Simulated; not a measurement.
# Bands by layer and vacuum level of bilayer H-MoTe2, part 2 of 2

Wanted: the bands by layer, the work function or ionisation potential, and valence spectra of bilayer H-MoTe2.

What experiments report for this system:
- Band energy, valence band top at K minus valence band top at Gamma, bilayer: 0 eV (ARPES (45 eV synchrotron); exfoliated bilayer, measured at 30-40 K; K and Gamma tops degenerate only within experimental resolution; printed as 0 without uncertainty). “Direct Measurement of the Electronic Structure and band gap nature of atomic-layer-thick 2H-MoTe2”, 2020, arxiv:2001.05894.
- Band energy, P1 minus P2 PL peak separation (P1 tentatively interlayer exciton from upper conduction band CB2 at K; compared with splitting of two lowest conduction bands at K): 33.9 meV (photoluminescence, multi-Voigt fit; exfoliated bilayer on PDMS, no applied strain; 300 K; Tentative interlayer exciton assignment; separation of overlapping fitted exciton peaks, not a direct conduction-band splitting; P1 seen only at room temperature). “Strain Induced Indirect-to-Direct Bandgap Transition, Photoluminescence Enhancement, and Linewidth Reduction in Bilayer MoTe2”, 2022, arxiv:2209.11835.
- Spin–orbit splitting, valence band splitting at K, bilayer (SOC plus interlayer coupling): 225 meV (ARPES (45 eV synchrotron), Gaussian fit of EDC; exfoliated bilayer, measured at 30-40 K; splitting combines spin-orbit and interlayer coupling; measured at a different photon energy from the monolayer). “Direct Measurement of the Electronic Structure and band gap nature of atomic-layer-thick 2H-MoTe2”, 2020, arxiv:2001.05894.

DFT, PBEsol, plane-wave PAW, default files, scalar-relativistic (the session's first sound run).

So far, gap on the k-mesh (eV): step 2 (the crystal that the slab is cut from) 0.737.

## Step 4: Bands by layer (continued)

Maxima picked by a test of local sharpness, so broad peaks and shoulders can be missing; peaks within 0.45 eV of a curve's cut are left out. Valence peaks, by row:

```csv
photon energy (eV),binding energy (eV),height (% of the maximum within 13 eV),main shell,its share (%)
21.2,5.038,46.36,Te 5p,52.15
21.2,1.838,100,Mo 4d,67.2
21.2,1.138,96.6,Mo 4d,75.49
40.8,11.09,11.62,Mo 4d,69.33
40.8,4.988,36.91,Mo 4d,74.6
40.8,1.838,96.15,Mo 4d,86.63
40.8,1.088,100,Mo 4d,90.86
60,11.19,28.92,Te 5s,70.67
60,4.988,41.18,Mo 4d,62.71
60,1.888,99.17,Mo 4d,78.8
60,1.088,100,Mo 4d,85.22
1487,11.24,52.45,Te 5s,86.81
1487,5.088,55.06,Te 5p,65.89
1487,2.988,72.96,Te 5p,51.06
1487,1.888,100,Te 5p,48.57
1487,1.188,88.76,Mo 4d,57.06
5415,11.24,100,Te 5s,94.9
5415,5.088,62.55,Te 5p,82.38
5415,3.588,74.76,Te 5p,75.29
5415,1.888,90.5,Te 5p,76.13
```

The planar mean, electrostatic potential oscillates, so the rows of the table below give means over windows of 1 Å about each position, cut where the curve ends. Its maxima inside the range that stand out by 2 % of the span (Å: eV): 7.7: -0.115, 11.2: -0.195, 12.8: 2.72, 14.4: -0.195, 17.9: -0.115. Its minima: 7.1: -3.70, 9.5: -14.8, 11.8: -3.66, 13.8: -3.66, 16.1: -14.8, 18.5: -3.70.

From the valence-band maximum. Table of planar mean, electrostatic potential by z; means over each step:

```
z (Å)  planar mean, electrostatic potential (eV)
    0                                       4.47
    1                                       4.47
    2                                       4.47
    3                                       4.47
    4                                       4.47
    5                                       4.42
    6                                       3.68
    7                                      -1.62
    8                                      -2.62
    9                                      -9.80
   10                                      -9.57
   11                                      -2.54
   12                                      -1.66
   13                                       1.50
   14                                      -1.96
   15                                      -4.75
   16                                      -12.6
   17                                      -6.24
   18                                      -1.77
   19                                      0.721
   20                                       4.22
   21                                       4.46
   22                                       4.47
   23                                       4.47
   24                                       4.47
   25                                       4.47
```

Shapes are the site's partial DOS without matrix elements, which overweights lines from ligand s bands. The intensity, Mo L-beta2 by emission energy less the core level's binding energy, zero at the valence-band maximum; read off at these points:

```
emission energy less the core level's binding energy (eV)  intensity, Mo L-beta2 (% of the unpolarised maximum)
                                                   -15.00                                                  2.09
                                                   -14.50                                                  2.46
                                                   -14.00                                                  2.96
                                                   -13.50                                                  3.67
                                                   -13.00                                                  4.66
                                                   -12.50                                                  6.01
                                                   -12.00                                                  7.63
                                                   -11.50                                                  9.11
                                                   -11.00                                                  9.72
                                                   -10.50                                                  9.17
                                                   -10.00                                                  8.13
                                                    -9.50                                                  7.41
                                                    -9.00                                                  7.29
                                                    -8.50                                                  7.77
                                                    -8.00                                                  8.89
                                                    -7.50                                                  10.8
                                                    -7.00                                                  13.9
                                                    -6.50                                                  18.8
                                                    -6.00                                                  26.0
                                                    -5.50                                                  34.8
                                                    -5.00                                                  43.6
                                                    -4.50                                                  52.1
                                                    -4.00                                                  61.6
                                                    -3.50                                                  72.4
                                                    -3.00                                                  83.2
                                                    -2.50                                                  92.7
                                                    -2.00                                                  99.1
                                                    -1.81                                                 100.0
                                                    -1.50                                                  98.6
                                                    -1.00                                                  87.5
                                                    -0.50                                                  65.9
                                                     0.00                                                  43.5
                                                     0.50                                                  28.2
                                                     1.00                                                  19.2
```

Shapes are the site's partial DOS without matrix elements, which overweights lines from ligand s bands. Emission peaks, by row:

| line | energy (eV) | height (%) |
| --- | --- | --- |
| Mo L-beta2 | -1.788 | 100 |

The spectra weight each projected shell by its atomic cross section (Dirac–Hartree–Slater) and angular factor, for unpolarised light with the analyser at 90° from the beam. Broadening, on top of any smearing of the DOS itself: a Gaussian of 0.45 eV and a Lorentzian of 0.1 eV plus 0.08 times the binding energy (full widths), Fermi edge at 20 K. Each atom is damped by exp[−depth/(λ cos θ)], θ = 45° from the normal, λ from the universal curve. Curves are cut 10 eV under the photon energy, above any shell that the free atom's threshold puts out of reach, or at the lower edge of the window: 11.2 eV at 21.2 eV, 15.2 eV at 40.8 eV, 15.2 eV at 60 eV, 15.2 eV at 1486.7 eV and 15.2 eV at 5414.7 eV. A star in tables and legends marks shells that hold the states left over by the projection (1.1 % of the filled ones), a stand-in for orbitals that the files don't project on. Dipole terms alone, which is rough above 3 keV; no background, satellites or final-state effects.

How the area divides among the shells (%):

```csv
shell,21.2 eV,40.8 eV,60 eV,1486.7 eV,5414.7 eV
Te 5s,0.1,2.4,13.5,25.0,43.1
Te 5p,36.0,14.4,18.2,40.0,46.9
Mo 5s,0.0,0.2,0.7,1.0,1.6
Mo 4d,63.7,83.0,66.8,33.6,8.1
```

Regions along c: top from 15.2 to 21.9 Å, middle from 10.4 to 15.2 Å.

States with weight above 0.08 nearest the zero at K of the zone, within the window kept, -6.2 to 3.7 eV (levels that the program groups as degenerate share a row):

```csv
E (eV),"weight, total","weight, top","weight, middle"
-3.89,2.00,0.68,0.64
-3.19,2.00,0.72,0.55
-2.16,2.00,0.65,0.70
-0.65,1.00,0.43,0.13
-0.44,1.00,0.46,0.09
0.62,2.00,0.92,0.17
1.01,1.00,0.37,0.26
1.75,1.00,0.39,0.21
2.07,2.00,0.85,0.30
3.55,2.00,0.78,0.44
```

States with weight above 0.08 nearest the zero at Γ of the zone, within the window kept, -6.2 to 3.7 eV (levels that the program groups as degenerate share a row):

```csv
E (eV),"weight, total","weight, top","weight, middle"
-2.22,2.00,0.87,0.26
-2.20,2.00,0.88,0.23
-1.54,1.00,0.43,0.14
-1.41,2.00,0.81,0.39
-1.38,2.00,0.82,0.37
-1.10,1.00,0.42,0.15
0.00,1.00,0.23,0.54
2.53,2.00,0.38,1.23
2.71,2.00,0.68,0.63
2.90,2.00,0.86,0.27
```

States with weight above 0.08 nearest the zero at M of the zone, within the window kept, -6.2 to 3.7 eV (levels that the program groups as degenerate share a row):

```csv
E (eV),"weight, total","weight, top","weight, middle"
-2.27,1.00,0.31,0.39
-2.08,1.00,0.34,0.32
-1.32,1.00,0.42,0.17
-1.26,1.00,0.40,0.21
-0.95,1.00,0.30,0.39
-0.69,1.00,0.32,0.37
0.93,1.00,0.47,0.07
0.98,1.00,0.46,0.07
1.21,1.00,0.43,0.13
1.42,1.00,0.45,0.09
```

The largest force component on a free atom is 0.106 eV/Å. The relaxation held a dispersion term that this run leaves out, so the two needn't agree; the term doesn't enter the levels.

## Step 5: With spin–orbit coupling

This step: DFT, PBEsol, plane-wave PAW, default files, with spin-orbit coupling.

Spin–orbit coupling splits and shifts levels of heavy atoms, so the bands are solved again with spinors.

input.yaml

```yaml
crystal:
  lattice:
    - [3.5182000002, 0.0, 0.0]
    - [-1.7591000001, 3.0468505758, 0.0]
    - [0.0, 0.0, 25.5919888]
  atoms:
    - { symbol: Te, position: [0.3333333333, 0.6666666667, 0.6989896518] }
    - { symbol: Mo, position: [0.6666666667, 0.3333333333, 0.6292650047] }
    - { symbol: Te, position: [0.3333333333, 0.6666666667, 0.5593541899] }
    - { symbol: Te, position: [0.6666666667, 0.3333333333, 0.4406458101] }
    - { symbol: Mo, position: [0.3333333333, 0.6666666667, 0.3707349953] }
    - { symbol: Te, position: [0.6666666667, 0.3333333333, 0.3010103482] }
kpoints:
  mp_grid: { grid: [12, 12, 1] }
  band_path:
    path:
      - [0.3333333333333, 0.3333333333333, 0.0]
      - [0.0, 0.0, 0.0]
      - [0.5, 0.0, 0.0]
      - [0.3333333333333, 0.3333333333333, 0.0]
    npoints: 20
scf:
  occupations: { method: fermi_dirac, width: 0.02 }
  n_extra_bands: 18
hamiltonian:
  xc: pbesol
  pseudopotentials: { kind: paw_fr }
output:
  forces: true
  write_potential: true
  volumetric_format: []
  fatbands: true
magnetization:
  noncollinear: true
  spin_orbit: true
```

Launch:

```sh
dft run input.yaml --threads 4 --pin off --max-ram 10240MiB --backend cpu --events-out ev --progress --plain --runs-dir out
```

It took 3.1 min on 4 threads of Intel Xeon at 2.70GHz, shared host; peak memory 2.8 GiB; 12 min of CPU time.

This step gave:

- free energy: -37415.4851 eV
- Fermi energy: 5.154 eV
- gap on the k-mesh: 0.5911 eV
- gap on the path: 0.541 eV
- least direct gap on the path: 0.9915 eV
- valence top on path: 0 eV
- ionisation potential, upper face: 4.465 eV
- upper vacuum level less the lowest empty level (Kohn–Sham affinity): 3.924 eV
- ionisation potential, lower face: 4.465 eV

Electronic bands along the path, in eV, zero at the valence-band maximum; v1 is the highest filled band, c1 the lowest empty one:

```
  point     v4     v3     v2     v1    c1    c2    c3    c4
      K  -0.67  -0.67  -0.38  -0.38  0.61  0.61  0.65  0.65
halfway  -1.08  -1.08  -0.95  -0.95  0.63  0.63  1.09  1.09
      Γ  -1.04  -1.04   0.00   0.00  2.22  2.22  2.37  2.37
halfway  -1.27  -1.27  -1.14  -1.14  1.02  1.02  1.30  1.30
      M  -0.90  -0.90  -0.66  -0.66  0.93  0.93  0.99  0.99
halfway  -0.85  -0.85  -0.58  -0.58  0.90  0.90  0.98  0.98
      K  -0.67  -0.67  -0.38  -0.38  0.61  0.61  0.65  0.65
```

Side by side:

| quantity | this run | base run | difference |
| --- | --- | --- | --- |
| ionisation potential, upper face (eV) | 4.4648 | 4.4711 | -0.00630 |
| upper vacuum level less the lowest empty level (Kohn–Sham affinity) (eV) | 3.9238 | 3.9471 | -0.0233 |
| gap on the path (eV) | 0.541 | 0.524 | 0.0170 |
| gap on the k-mesh (eV) | 0.59109 | 0.57555 | 0.0155 |

On this path the gap is indirect, 0.54 eV, with the valence top at Γ and the conduction bottom between K and Γ. The least direct gap is 0.99 eV.

## Step 6: Results

| Property | Result |
| --- | --- |
| ionisation potential | 4.47 eV |
| electron affinity (Kohn–Sham) | 3.95 eV |

The valence top of bilayer H-MoTe2 lies 4.47 eV below the vacuum and the lowest empty level 3.95 eV without spin–orbit coupling (4.46 and 3.92 eV with it). The gap on the path is indirect, from Γ to a point between K and Γ; with spin–orbit coupling it is indirect, from Γ to a point between K and Γ, 0.54 eV. At 21.2 eV the valence spectrum has its highest listed peaks within 10.8 eV at 1.1 eV (Mo 4d), 1.8 eV (Mo 4d) and 5.0 eV (Te 5p). At 1486.7 eV the valence spectrum has its highest listed peaks within 13 eV at 1.2 eV (Mo 4d), 1.9 eV (mixed, Te 5p leading), 3.0 eV (Te 5p), 5.1 eV (Te 5p) and 11.2 eV (Te 5s). The shell named is the one with most of the intensity, cross sections included, not always the one with most states there. In the main run, from 1486.7 eV towards hard X-rays the Te 5s share grows by 18 points, as its cross section falls more slowly with photon energy than those of the shells it gains on. With spin-orbit coupling on, the ionisation potential stays within 0.02 eV. Against experiment, the valence top at K less that at Γ, with spin–orbit coupling, is -0.38 eV here and 0.00 eV measured (“Direct Measurement of the Electronic Structure and band gap nature of atomic-layer-thick 2H-MoTe2”, 2020, arxiv:2001.05894), 0.38 eV lower in the calculation. The in-plane lattice is the parent's, not this functional's own, and band edges are sensitive to such strain. Where the k-mesh misses a band edge that the path finds, ionisation potential and affinity are moved to the path's edges (steps: bands and soc). The affinity uses the Kohn–Sham gap, which is too small, so the true affinity is lower and the true ionisation potential usually higher.

[Logs are printed without paths, hosts, clocks, repeated set-up lines and the standing remarks that a program may print on its own settings, such as how far it seeks lower states.]

[Hosts, paths, dates, database ids (printed as entryN), source tags and the programs' standing remarks are cut or masked in the printed files.]

[Maps of the electrostatic potential energy from the program leave out the sawtooth potential of an applied field or a dipole correction, so their vacuum need not be flat; work functions include it.]
